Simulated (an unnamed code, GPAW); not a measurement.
# Which magnetic ion is it?

A crystal has the composition ZnM2S4, where M is a 3d element. A calculation (PBE+U, spin-orbit coupling in second variation, the unnamed code) gives:

```
S                                : 3/2
g, averaged over the cell's ions : 1.9878 (isotropic)
moment in its sphere             : 2.91 μB
```

**Question.** Which ion is it, and why?

The crystal is ZnCr2S4 (Kalininite), space group Fd-3m. The spin sits on Cr, with 6 S at 2.41 Å round it. With the usual charges of the other elements M must be +3. High-spin ions of that charge with S = 3/2 are d3 and d7, Cr and Ni; the sign of the g shift picks Cr³⁺ d³. Low-spin ions are left aside. The shift is negative: in a shell less than half full the orbital moment opposes the spin.

Measured cost: 74 s on 4 threads of Arm Neoverse V2, shared host (unnamed code, SCF and magnetic anisotropy, PBE+U, spin-polarised, ZnCr2S4, 14 atoms, k-mesh 3×3×3, cutoff 420 eV).

[Logs are printed without paths, hosts, clocks, repeated set-up lines and the standing remarks that a program may print on its own settings, such as how far it seeks lower states.]

[Hosts, paths, dates, database ids (printed as entryN), source tags and the programs' standing remarks are cut or masked in the printed files.]
